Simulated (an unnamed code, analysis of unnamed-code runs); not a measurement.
**Migration in NbPO5 (P4/nmm): V_O hop (2.5 Å), charge +2**

Wanted: path and barrier of a jump of O in NbPO5 (P4/nmm) at charge +2. The case: V_O hop (2.5 Å), in a cell of 112 host atoms with 1 O taken out.

Main program and level: unnamed code; plane-wave PAW DFT, PBEsol; nudged elastic band between two relaxed defect structures at fixed charge in a uniform background.

## (1) The structure

The cell holds 111 atoms: 16 Nb, 16 P and 79 O. Its edges and angles: a = 15.254 Å, b = 15.254 Å, c = 9.119 Å, α = 53.3°, β = 53.3°, γ = 73.4°. It derives from NbPO5 (space group P4/nmm). Nearest the centre at fractional (0.674, 0.577, 0.248): P91 at 0.89 Å, O103 at 1.24 Å, O101 at 2.17 Å, O107 at 2.18 Å, Nb88 at 2.90 Å, Nb57 at 2.91 Å, O100 at 2.91 Å, O69 at 2.92 Å. The cell carries charge +2.

The cell's shortest repeat is 9.1 Å.

## (2) Relaxation of the start point, charge +2

A barrier is counted from a minimum, so both ends are relaxed first. Small random displacements break the symmetry of the ideal sites, so that the defect can distort if it gains by it. The charge of +2 is set by the electron count, and a uniform background keeps the cell neutral.

Contents of qp2_c112k1s.start/input.yaml:

```yaml
crystal:
  lattice:
    - [0.0, 12.89658248, 8.14630219]
    - [12.89658248, 0.0, 8.14630219]
    - [6.44829124, 6.44829124, 0.0]
  atoms:
    - { symbol: Nb, position: [0.1803453, 0.4303453, 0.63930939] }
    - { symbol: Nb, position: [0.4303453, 0.1803453, 0.13930939] }
[... 5 atom lines left out ...]
    - { symbol: P, position: [0.375, 0.375, 0.75] }
[... 3 atom lines left out ...]
    - { symbol: O, position: [0.47784669, 0.38030474, 0.23939051] }
[... 5 atom lines left out ...]
    - { symbol: O, position: [0.38030474, 0.47784669, 0.73939051] }
[... 1 atom line left out ...]
    - { symbol: O, position: [0.47784669, 0.38030474, 0.54430662] }
[... 9 atom lines left out ...]
    - { symbol: Nb, position: [0.4303453, 0.6803453, 0.13930939] }
[... 1 atom line left out ...]
    - { symbol: Nb, position: [0.3196547, 0.5696547, 0.86069061] }
[... 7 atom lines left out ...]
    - { symbol: O, position: [0.47784669, 0.88030474, 0.23939051] }
[... 1 atom line left out ...]
    - { symbol: O, position: [0.42822938, 0.67822938, 0.64354124] }
[... 1 atom line left out ...]
    - { symbol: O, position: [0.32177062, 0.57177062, 0.35645876] }
[... 4 atom lines left out ...]
    - { symbol: O, position: [0.02215331, 0.61969526, 0.95569338] }
[... 6 atom lines left out ...]
    - { symbol: O, position: [0.36969526, 0.77215331, 0.26060949] }
    - { symbol: Nb, position: [0.6803453, 0.4303453, 0.63930939] }
[... 1 atom line left out ...]
    - { symbol: Nb, position: [0.5696547, 0.3196547, 0.36069061] }
[... 2 atom lines left out ...]
    - { symbol: P, position: [0.875, 0.375, 0.25] }
[... 2 atom lines left out ...]
    - { symbol: O, position: [0.63030474, 0.22784669, 0.54430662] }
    - { symbol: O, position: [0.88030474, 0.47784669, 0.04430662] }
[... 1 atom line left out ...]
    - { symbol: O, position: [0.97784669, 0.38030474, 0.23939051] }
    - { symbol: O, position: [0.67822938, 0.42822938, 0.14354124] }
[... 1 atom line left out ...]
    - { symbol: O, position: [0.57177062, 0.32177062, 0.85645876] }
[... 2 atom lines left out ...]
    - { symbol: O, position: [0.88030474, 0.47784669, 0.73939051] }
[... 3 atom lines left out ...]
    - { symbol: O, position: [0.77215331, 0.36969526, 0.45569338] }
[... 1 atom line left out ...]
    - { symbol: O, position: [0.77215331, 0.36969526, 0.76060949] }
[... 3 atom lines left out ...]
    - { symbol: O, position: [0.86969526, 0.27215331, 0.26060949] }
    - { symbol: Nb, position: [0.6803453, 0.9303453, 0.63930939] }
    - { symbol: Nb, position: [0.9303453, 0.6803453, 0.13930939] }
    - { symbol: Nb, position: [0.5696547, 0.8196547, 0.36069061] }
    - { symbol: Nb, position: [0.8196547, 0.5696547, 0.86069061] }
    - { symbol: P, position: [0.625, 0.625, 0.75] }
[... 1 atom line left out ...]
    - { symbol: P, position: [0.625, 0.625, 0.25] }
    - { symbol: P, position: [0.875, 0.875, 0.75] }
    - { symbol: O, position: [0.63030474, 0.72784669, 0.54430662] }
[... 1 atom line left out ...]
    - { symbol: O, position: [0.72784669, 0.63030474, 0.73939051] }
[... 1 atom line left out ...]
    - { symbol: O, position: [0.67822938, 0.92822938, 0.14354124] }
    - { symbol: O, position: [0.92822938, 0.67822938, 0.64354124] }
    - { symbol: O, position: [0.57177062, 0.82177062, 0.85645876] }
    - { symbol: O, position: [0.82177062, 0.57177062, 0.35645876] }
    - { symbol: O, position: [0.63030474, 0.72784669, 0.23939051] }
[... 1 atom line left out ...]
    - { symbol: O, position: [0.72784669, 0.63030474, 0.04430662] }
    - { symbol: O, position: [0.97784669, 0.88030474, 0.54430662] }
    - { symbol: O, position: [0.52215331, 0.61969526, 0.95569338] }
[... 1 atom line left out ...]
    - { symbol: O, position: [0.52215331, 0.61969526, 0.26060949] }
    - { symbol: O, position: [0.77215331, 0.86969526, 0.76060949] }
    - { symbol: O, position: [0.86969526, 0.77215331, 0.95569338] }
    - { symbol: O, position: [0.61969526, 0.52215331, 0.76060949] }
    - { symbol: O, position: [0.86969526, 0.77215331, 0.26060949] }
total_charge: 2
basis:
  ecutwfc: 420
  xc_grid: 2
hamiltonian:
  xc: pbesol
kpoints:
  mp_grid: { grid: [1, 1, 1], shift: [0.25, 0.25, 0.25] }
scf:
  occupations: { method: fixed }
  max_iter: 100
output:
  forces: true
relax:
  f_tol: 0.02
  max_steps: 70
  random_displacement: { amplitude: 0.03, seed: 5937 }
```

Started as:

```console
dft run input.yaml --threads 32 --pin off --max-ram 84787MiB --backend cuda --events-out ev --progress --plain --runs-dir out --max-vram 78GiB
```

Numbers of over 12 decimals in the logs are rounded to 6 here.

What it wrote:

```text
[... repeated set-up lines and file paths are left out, and long positions are rounded to six places ...]
The last accepted step is kept in <dir> (removed where the run ends without a failure and the disk answers)
Engine: dft, aarch64-unknown-linux-gnu
Pseudopotentials: kind: paw
Pseudopotential: Nb, paw, valence charge 13, recommended cutoff 420 eV (normal), Nb.paw
Pseudopotential: P, paw, valence charge 5, recommended cutoff 420 eV (normal), P.paw
Pseudopotential: O, paw, valence charge 6, recommended cutoff 420 eV (normal), O.paw
Functional definition: PBEsol
  exchange = pbesol_x
  correlation = pbesol_c
[...]
Crystal: 111 atoms, lattice volume = 1354.908 Å³
Basis set: ecut = 420 eV, 26531 PW (Γ), exchange–correlation on 216×216×128 points (8 copies of the dense FFT grid, shifted against one another)
Bands: 491, of which v1, the nominal top of the filled ones, is band 380 counted from 1 (379 counted from 0)
Symmetry: 1 space group operations
k-points: 1
Non-local potential: Nb, projectors of the file, l = 0: 3, l = 1: 2, l = 2: 2, l = 3: 1
Non-local potential: P, projectors of the file, l = 0: 2, l = 1: 2, l = 2: 2
Non-local potential: O, projectors of the file, l = 0: 2, l = 1: 2, l = 2: 1
PAW form: soft (Blöchl's): semilocal exchange-correlation on the pseudo side does not see the compensation charge
PAW frozen core: Nb, regenerated for the run's functional, and the local potential with it (the file was generated under x = pbe(κ = 0.804, μ = 0.219515), c = pbe(β = 0.066725))
PAW frozen core: P, regenerated for the run's functional, and the local potential with it (the file was generated under x = pbe(κ = 0.804, μ = 0.219515), c = pbe(β = 0.066725))
PAW frozen core: O, regenerated for the run's functional, and the local potential with it (the file was generated under x = pbe(κ = 0.804, μ = 0.219515), c = pbe(β = 0.066725))
PAW one-centre angular grid: Nb, 590 points (default); XC on 64 Gauss nodes
PAW one-centre angular grid: P, 110 points (default); XC on 64 Gauss nodes
PAW one-centre angular grid: O, 110 points (default); XC on 64 Gauss nodes
Initial density: superposition of atomic densities (neutral atoms scaled as one to the charged cell's electrons: chi_scale 0, normalization atom), corrected by the library's trained network
Initial wavefunctions: pseudopotential atomic-orbital guess
[...]
Functional: x = pbesol(κ = 0.804, μ = 0.123457), c = pbesol(β = 0.046)
SCF iter   1: F=—  HF=-128163.991964 eV  |F-HF|=—  |Δ(HF+E_count)|=         —  Δρ=1.63e-2  dr2=8.94e0  ethr=1.77e-3  ⟨swp⟩=5.0  Hψ=1649  notcnv=0  defer=107
preconditioner: auto → Resta (q_TF=auto, 2.478 Å⁻¹)  ε∞=4.6  [insulator: Δε(μ)=1.366 eV  Ē_g=13.352 eV  n_scr=334 (ndim 8)  ℏωp=25.4 eV  f_vac=0.076  ε∞_Penn≈4.6]
SCF iter   2: F=—  HF=-128162.100342 eV  |F-HF|=—  |Δ(HF+E_count)|=    1.89e0  Δρ=6.75e-3  dr2=1.21e0  ethr=1.18e-3  ⟨swp⟩=3.0  Hψ=815  notcnv=0  defer=109
[...]
SCF iter  18: F=-128161.951420 eV  HF=-128161.951425 eV  |F-HF|=4.82e-6  |Δ(HF+E_count)|=   1.46e-5  Δρ=2.76e-5  dr2=8.23e-6  ethr=1.32e-9  ⟨swp⟩=3.0  Hψ=1507  notcnv=0
SCF 1 converged in 18 iterations: F = -128161.951420 eV  dr2 = 8.23e-6
  greatest PAW one-centre occupation: 0.998 electrons in one spin orbital (limit 2), on the Nb atom at site 0 (counted from 0), in its partial waves of l = 0
relax step   1: F+E_penalty+E_count = -128161.95141985 eV  Δ(F+E_penalty+E_count) = +0.000e0 eV  max|allowed force component| = 2.956e0 eV/Å  Δτ_max = 0.0000 Å  (18 SCF iters, dr2 threshold 1.00e-5 eV, accepted)
[... the SCF cycles and remarks between the steps are left out from here to the last step ...]
relax step   2: F+E_penalty+E_count = -128163.61468024 eV  Δ(F+E_penalty+E_count) = -1.663e0 eV  max|allowed force component| = 3.047e0 eV/Å  Δτ_max = 0.1637 Å  (11 SCF iters, dr2 threshold 1.00e-4 eV, accepted)
relax step   3: F+E_penalty+E_count = -128164.85390321 eV  Δ(F+E_penalty+E_count) = -1.239e0 eV  max|allowed force component| = 2.517e0 eV/Å  Δτ_max = 0.1970 Å  (8 SCF iters, dr2 threshold 1.00e-4 eV, accepted)
relax step   6: F+E_penalty+E_count = -128166.04775117 eV  Δ(F+E_penalty+E_count) = -2.245e-1 eV  max|allowed force component| = 7.946e-1 eV/Å  Δτ_max = 0.1357 Å  (7 SCF iters, dr2 threshold 1.00e-4 eV, accepted)
relax step   9: F+E_penalty+E_count = -128167.61712206 eV  Δ(F+E_penalty+E_count) = -3.375e-1 eV  max|allowed force component| = 7.934e-1 eV/Å  Δτ_max = 0.1124 Å  (7 SCF iters, dr2 threshold 1.00e-4 eV, accepted)
relax step  12: F+E_penalty+E_count = -128167.79605525 eV  Δ(F+E_penalty+E_count) = -3.580e-2 eV  max|allowed force component| = 1.703e-1 eV/Å  Δτ_max = 0.0398 Å  (6 SCF iters, dr2 threshold 1.00e-4 eV, accepted)
[...]
SCF 14 converged in 8 iterations: F = -128167.808337 eV  dr2 = 1.78e-7
[...]
relax step  15: F+E_penalty+E_count = -128167.80921471 eV  Δ(F+E_penalty+E_count) = -8.777e-4 eV  max|allowed force component| = 1.709e-2 eV/Å  Δτ_max = 0.0090 Å  (7 SCF iters, dr2 threshold 1.20e-6 eV, accepted)
[...]
SCF converged after 2 iterations
[...]
- { symbol: O, position: [0.372789, 0.778157, 0.942964] }
    - { symbol: O, position: [0.118015, 0.515352, 0.772153] }
    - { symbol: O, position: [0.366472, 0.772744, 0.254088] }
    - { symbol: Nb, position: [0.691233, 0.425149, 0.650679] }
    - { symbol: Nb, position: [0.936507, 0.183391, 0.134927] }
    - { symbol: Nb, position: [0.569921, 0.319502, 0.363933] }
    - { symbol: Nb, position: [0.820897, 0.068365, 0.865992] }
    - { symbol: P, position: [0.627052, 0.126122, 0.752929] }
    - { symbol: P, position: [0.872687, 0.379392, 0.246393] }
    - { symbol: P, position: [0.624105, 0.121751, 0.259276] }
    - { symbol: P, position: [0.878220, 0.373161, 0.754904] }
    - { symbol: O, position: [0.630627, 0.227338, 0.548695] }
    - { symbol: O, position: [0.877069, 0.482758, 0.042160] }
    - { symbol: O, position: [0.731427, 0.131765, 0.737683] }
    - { symbol: O, position: [0.972602, 0.381697, 0.245763] }
    - { symbol: O, position: [0.678717, 0.427845, 0.144058] }
    - { symbol: O, position: [0.927267, 0.178645, 0.649617] }
    - { symbol: O, position: [0.574886, 0.328252, 0.842856] }
    - { symbol: O, position: [0.819911, 0.067398, 0.366944] }
    - { symbol: O, position: [0.630716, 0.223403, 0.250444] }
    - { symbol: O, position: [0.879016, 0.477348, 0.740864] }
    - { symbol: O, position: [0.728014, 0.125477, 0.056519] }
    - { symbol: O, position: [0.975876, 0.379935, 0.546943] }
    - { symbol: O, position: [0.524410, 0.117883, 0.960962] }
    - { symbol: O, position: [0.766863, 0.376476, 0.449613] }
    - { symbol: O, position: [0.522675, 0.118668, 0.265137] }
    - { symbol: O, position: [0.769570, 0.359218, 0.784681] }
    - { symbol: O, position: [0.620351, 0.017480, 0.467425] }
    - { symbol: O, position: [0.872836, 0.270628, 0.959837] }
    - { symbol: O, position: [0.624571, 0.022338, 0.760183] }
    - { symbol: O, position: [0.869333, 0.275602, 0.256053] }
    - { symbol: Nb, position: [0.702369, 0.946740, 0.608231] }
    - { symbol: Nb, position: [0.929928, 0.676284, 0.145896] }
    - { symbol: Nb, position: [0.567672, 0.823215, 0.352518] }
    - { symbol: Nb, position: [0.816038, 0.572030, 0.858084] }
    - { symbol: P, position: [0.621994, 0.628024, 0.739523] }
    - { symbol: P, position: [0.877122, 0.871802, 0.254278] }
    - { symbol: P, position: [0.620223, 0.703610, 0.092964] }
    - { symbol: P, position: [0.887241, 0.876422, 0.746506] }
    - { symbol: O, position: [0.632142, 0.731230, 0.528854] }
    - { symbol: O, position: [0.879814, 0.974879, 0.052595] }
    - { symbol: O, position: [0.724365, 0.625837, 0.736001] }
    - { symbol: O, position: [0.978700, 0.879374, 0.244843] }
    - { symbol: O, position: [0.677019, 0.930719, 0.136189] }
    - { symbol: O, position: [0.925584, 0.678579, 0.641330] }
    - { symbol: O, position: [0.604022, 0.800149, 0.901849] }
    - { symbol: O, position: [0.816467, 0.568762, 0.362658] }
    - { symbol: O, position: [0.625186, 0.738352, 0.213879] }
    - { symbol: O, position: [0.890766, 0.977847, 0.740599] }
    - { symbol: O, position: [0.721561, 0.644983, 0.017472] }
    - { symbol: O, position: [0.989974, 0.878258, 0.545936] }
    - { symbol: O, position: [0.519005, 0.625871, 0.941904] }
    - { symbol: O, position: [0.773755, 0.868196, 0.461105] }
    - { symbol: O, position: [0.515523, 0.622428, 0.250841] }
    - { symbol: O, position: [0.787626, 0.878841, 0.741031] }
    - { symbol: O, position: [0.871313, 0.770653, 0.960318] }
    - { symbol: O, position: [0.614705, 0.526695, 0.744247] }
    - { symbol: O, position: [0.871347, 0.768406, 0.267291] }
```

Wall time 15 s (1 × NVIDIA GB200 with 32 threads of Arm Neoverse V2, shared host); peak memory 1.5 GiB.

Step by step:

| step | energy less that of the first step (eV) | largest force component (eV/Å) |
| --- | --- | --- |
| 1 | 0.0000 | 2.9556 |
| 3 | -2.9025 | 2.5170 |
| 5 | -3.8718 | 1.1049 |
| 7 | -4.5425 | 1.4458 |
| 9 | -5.6657 | 0.7934 |
| 11 | -5.8088 | 0.5906 |
| 13 | -5.8541 | 0.0851 |
| 15 | -5.8578 | 0.0171 |
| 16 | -5.8578 | 0.0172 |

The atoms that moved most (Å, from the sites as typed, ahead of the random displacement, the mean shift of all atoms taken out):

| atom | dx | dy | dz | length |
| --- | --- | --- | --- | --- |
| P91 | 0.001 | -1.075 | 0.599 | 1.230 |
| O99 | 0.014 | 0.708 | 0.084 | 0.713 |
| Nb85 | 0.011 | 0.083 | 0.310 | 0.321 |
| O103 | 0.016 | -0.254 | 0.066 | 0.263 |
| O101 | -0.029 | -0.231 | 0.041 | 0.236 |
| Nb57 | 0.006 | 0.213 | 0.044 | 0.218 |
| O108 | -0.009 | 0.073 | 0.198 | 0.211 |
| Nb30 | -0.015 | -0.122 | -0.147 | 0.191 |

Neighbours of O103 at the end:

| atom | distance (Å) |
| --- | --- |
| P91 | 1.529 |
| Nb88 | 1.986 |
| O101 | 2.471 |
| O107 | 2.504 |
| O99 | 2.605 |
| O95 | 2.726 |
| O98 | 2.785 |
| O108 | 2.891 |
| O66 | 2.903 |
| O69 | 2.914 |

Among the atoms that came to bonding distance: O99–P91 1.58 Å (from 3.43).

This step gave:

```yaml
free_energy: -128167.8092 eV
r_m_s_move_of_the_farther_half_of_the_atoms: 0.05497 Å
largest_move_from_the_ideal_geometry_of_this_structure_a_common_shift_of_the_far_atoms_taken_out: 1.251 Å
```

The relaxation gained 5.858 eV and ended with a largest force component of 0.017 eV/Å.

## (3) Relaxation of the end point, charge +2

The end point is relaxed in the same cell and settings, so that the two energies compare. Atoms more than 3.2 Å from the middle of the hop start where the first relaxation left them, the nearer ones on or close to their ideal places, with small random displacements.

Contents of qp2_c112k1s.end/input.yaml:

```yaml
crystal:
  lattice:
    - [0.0, 12.89658248, 8.14630219]
    - [12.89658248, 0.0, 8.14630219]
    - [6.44829124, 6.44829124, 0.0]
  atoms:
    - { symbol: Nb, position: [0.17880277, 0.42653842, 0.64529811] }
    - { symbol: Nb, position: [0.42950099, 0.17986891, 0.14175508] }
[... 17 atom lines left out ...]
    - { symbol: O, position: [0.48139773, 0.3826873, 0.54208227] }
[... 36 atom lines left out ...]
    - { symbol: Nb, position: [0.6803453, 0.4303453, 0.63930939] }
[... 8 atom lines left out ...]
    - { symbol: O, position: [0.88030474, 0.47784669, 0.04430662] }
[... 2 atom lines left out ...]
    - { symbol: O, position: [0.67822938, 0.42822938, 0.14354124] }
[... 8 atom lines left out ...]
    - { symbol: O, position: [0.77215331, 0.36969526, 0.45569338] }
[... 9 atom lines left out ...]
    - { symbol: Nb, position: [0.8196547, 0.5696547, 0.86069061] }
[... 2 atom lines left out ...]
    - { symbol: P, position: [0.625, 0.625, 0.25] }
[... 8 atom lines left out ...]
    - { symbol: O, position: [0.82177062, 0.57177062, 0.35645876] }
    - { symbol: O, position: [0.63030474, 0.72784669, 0.23939051] }
[... 1 atom line left out ...]
    - { symbol: O, position: [0.620808, 0.524076, 0.451848] }
[... 3 atom lines left out ...]
    - { symbol: O, position: [0.52215331, 0.61969526, 0.26060949] }
[... 1 atom line left out ...]
    - { symbol: O, position: [0.87158197, 0.77211605, 0.9573255] }
[... 1 atom line left out ...]
    - { symbol: O, position: [0.87161529, 0.76986921, 0.26429808] }
total_charge: 2
basis:
  ecutwfc: 420
  xc_grid: 2
hamiltonian:
  xc: pbesol
kpoints:
  mp_grid: { grid: [1, 1, 1], shift: [0.25, 0.25, 0.25] }
scf:
  occupations: { method: fixed }
  max_iter: 100
output:
  forces: true
relax:
  f_tol: 0.02
  max_steps: 70
  random_displacement: { amplitude: 0.01, seed: 5937 }
```

What it wrote:

```text
[...]
Crystal: 111 atoms, lattice volume = 1354.908 Å³
Basis set: ecut = 420 eV, 26531 PW (Γ), exchange–correlation on 216×216×128 points (8 copies of the dense FFT grid, shifted against one another)
Bands: 491, of which v1, the nominal top of the filled ones, is band 380 counted from 1 (379 counted from 0)
Symmetry: 1 space group operations
k-points: 1
[...]
SCF iter   1: F=—  HF=-128162.098465 eV  |F-HF|=—  |Δ(HF+E_count)|=         —  Δρ=1.59e-2  dr2=6.31e0  ethr=1.77e-3  ⟨swp⟩=5.0  Hψ=1642  notcnv=0  defer=106
[...]
SCF iter   2: F=—  HF=-128161.261370 eV  |F-HF|=—  |Δ(HF+E_count)|=   8.37e-1  Δρ=1.61e-2  dr2=5.00e0  ethr=8.30e-4  ⟨swp⟩=3.0  Hψ=751  notcnv=0  defer=109
[...]
SCF iter  35: F=-128160.720060 eV  HF=-128160.720064 eV  |F-HF|=4.08e-6  |Δ(HF+E_count)|=   9.74e-6  Δρ=1.76e-5  dr2=4.82e-6  ethr=1.32e-9  ⟨swp⟩=4.0  Hψ=1242  notcnv=0
SCF 1 converged in 35 iterations: F = -128160.720060 eV  dr2 = 4.82e-6
[...]
- { symbol: P, position: [0.631023, 0.125961, 0.741832] }
    - { symbol: P, position: [0.871565, 0.378002, 0.252079] }
    - { symbol: P, position: [0.631272, 0.126997, 0.240167] }
    - { symbol: P, position: [0.877801, 0.372565, 0.743509] }
    - { symbol: O, position: [0.633670, 0.228740, 0.538157] }
    - { symbol: O, position: [0.874522, 0.483802, 0.048813] }
    - { symbol: O, position: [0.735633, 0.132719, 0.726146] }
    - { symbol: O, position: [0.975387, 0.381362, 0.242311] }
    - { symbol: O, position: [0.682235, 0.434323, 0.135702] }
[...]
- { symbol: Nb, position: [0.681970, 0.929757, 0.636461] }
    - { symbol: Nb, position: [0.931429, 0.680836, 0.134383] }
    - { symbol: Nb, position: [0.575310, 0.833366, 0.352057] }
    - { symbol: Nb, position: [0.825724, 0.559415, 0.847949] }
    - { symbol: P, position: [0.622932, 0.628782, 0.758841] }
    - { symbol: P, position: [0.877365, 0.875699, 0.244154] }
    - { symbol: P, position: [0.547299, 0.630509, 0.405533] }
    - { symbol: P, position: [0.876499, 0.873703, 0.746757] }
[...]
- { symbol: O, position: [0.774217, 0.866752, 0.757288] }
    - { symbol: O, position: [0.869723, 0.769525, 0.953230] }
    - { symbol: O, position: [0.625008, 0.526449, 0.762335] }
    - { symbol: O, position: [0.870397, 0.772335, 0.257220] }
```

The job ended after 16 s (1 × NVIDIA GB200 with 32 threads; peak memory 1.5 GiB).

The steps of the relaxation:

| step | energy less that of the first step (eV) | largest force component (eV/Å) |
| --- | --- | --- |
| 1 | 0.0000 | 4.7038 |
| 3 | -3.4755 | 2.7565 |
| 5 | -5.0125 | 0.9861 |
| 7 | -5.6372 | 1.2807 |
| 9 | -6.7206 | 1.9534 |
| 11 | -7.0501 | 0.5627 |
| 13 | -7.0766 | 0.2179 |
| 15 | -7.0889 | 0.0376 |
| 17 | -7.0893 | 0.0063 |

Relaxation step 13 was tried and not accepted.

The atoms that moved most (Å, from the sites as typed, ahead of the random displacement):

| atom | dx | dy | dz | length |
| --- | --- | --- | --- | --- |
| P91 | 1.074 | 0.001 | -0.589 | 1.225 |
| O42 | -0.723 | -0.006 | -0.091 | 0.729 |
| O99 | -0.025 | -0.707 | -0.091 | 0.713 |
| Nb32 | -0.082 | -0.018 | -0.319 | 0.330 |
| Nb85 | -0.037 | -0.065 | -0.320 | 0.328 |
| O110 | 0.114 | 0.265 | 0.067 | 0.296 |
| O95 | 0.248 | 0.132 | 0.067 | 0.289 |
| O103 | 0.253 | -0.004 | -0.081 | 0.266 |

Neighbours of O103 at the end:

| atom | distance (Å) |
| --- | --- |
| P91 | 1.529 |
| Nb57 | 1.986 |
| O107 | 2.471 |
| O101 | 2.504 |
| O42 | 2.605 |
| O110 | 2.726 |
| O71 | 2.785 |
| O18 | 2.891 |
| O78 | 2.903 |
| O100 | 2.914 |

Among the atoms that came to bonding distance: O42–P91 1.58 Å (from 3.44).

Read from the output:

```
free energy                                                                                       : -128167.8093 eV
r.m.s. move of the farther half of the atoms                                                      : 0.05568 Å
largest move from the ideal geometry of this structure, a common shift of the far atoms taken out : 1.252 Å
```

The relaxation gained 7.089 eV and ended with a largest force component of 0.0063 eV/Å. The end lies within 1 meV of the start.

(Part 1 of 2 ends here.)

[Logs are printed without paths, hosts, clocks, repeated set-up lines and the standing remarks that a program may print on its own settings, such as how far it seeks lower states.]

[Hosts, paths, dates, database ids (printed as entryN), source tags and the programs' standing remarks are cut or masked in the printed files.]
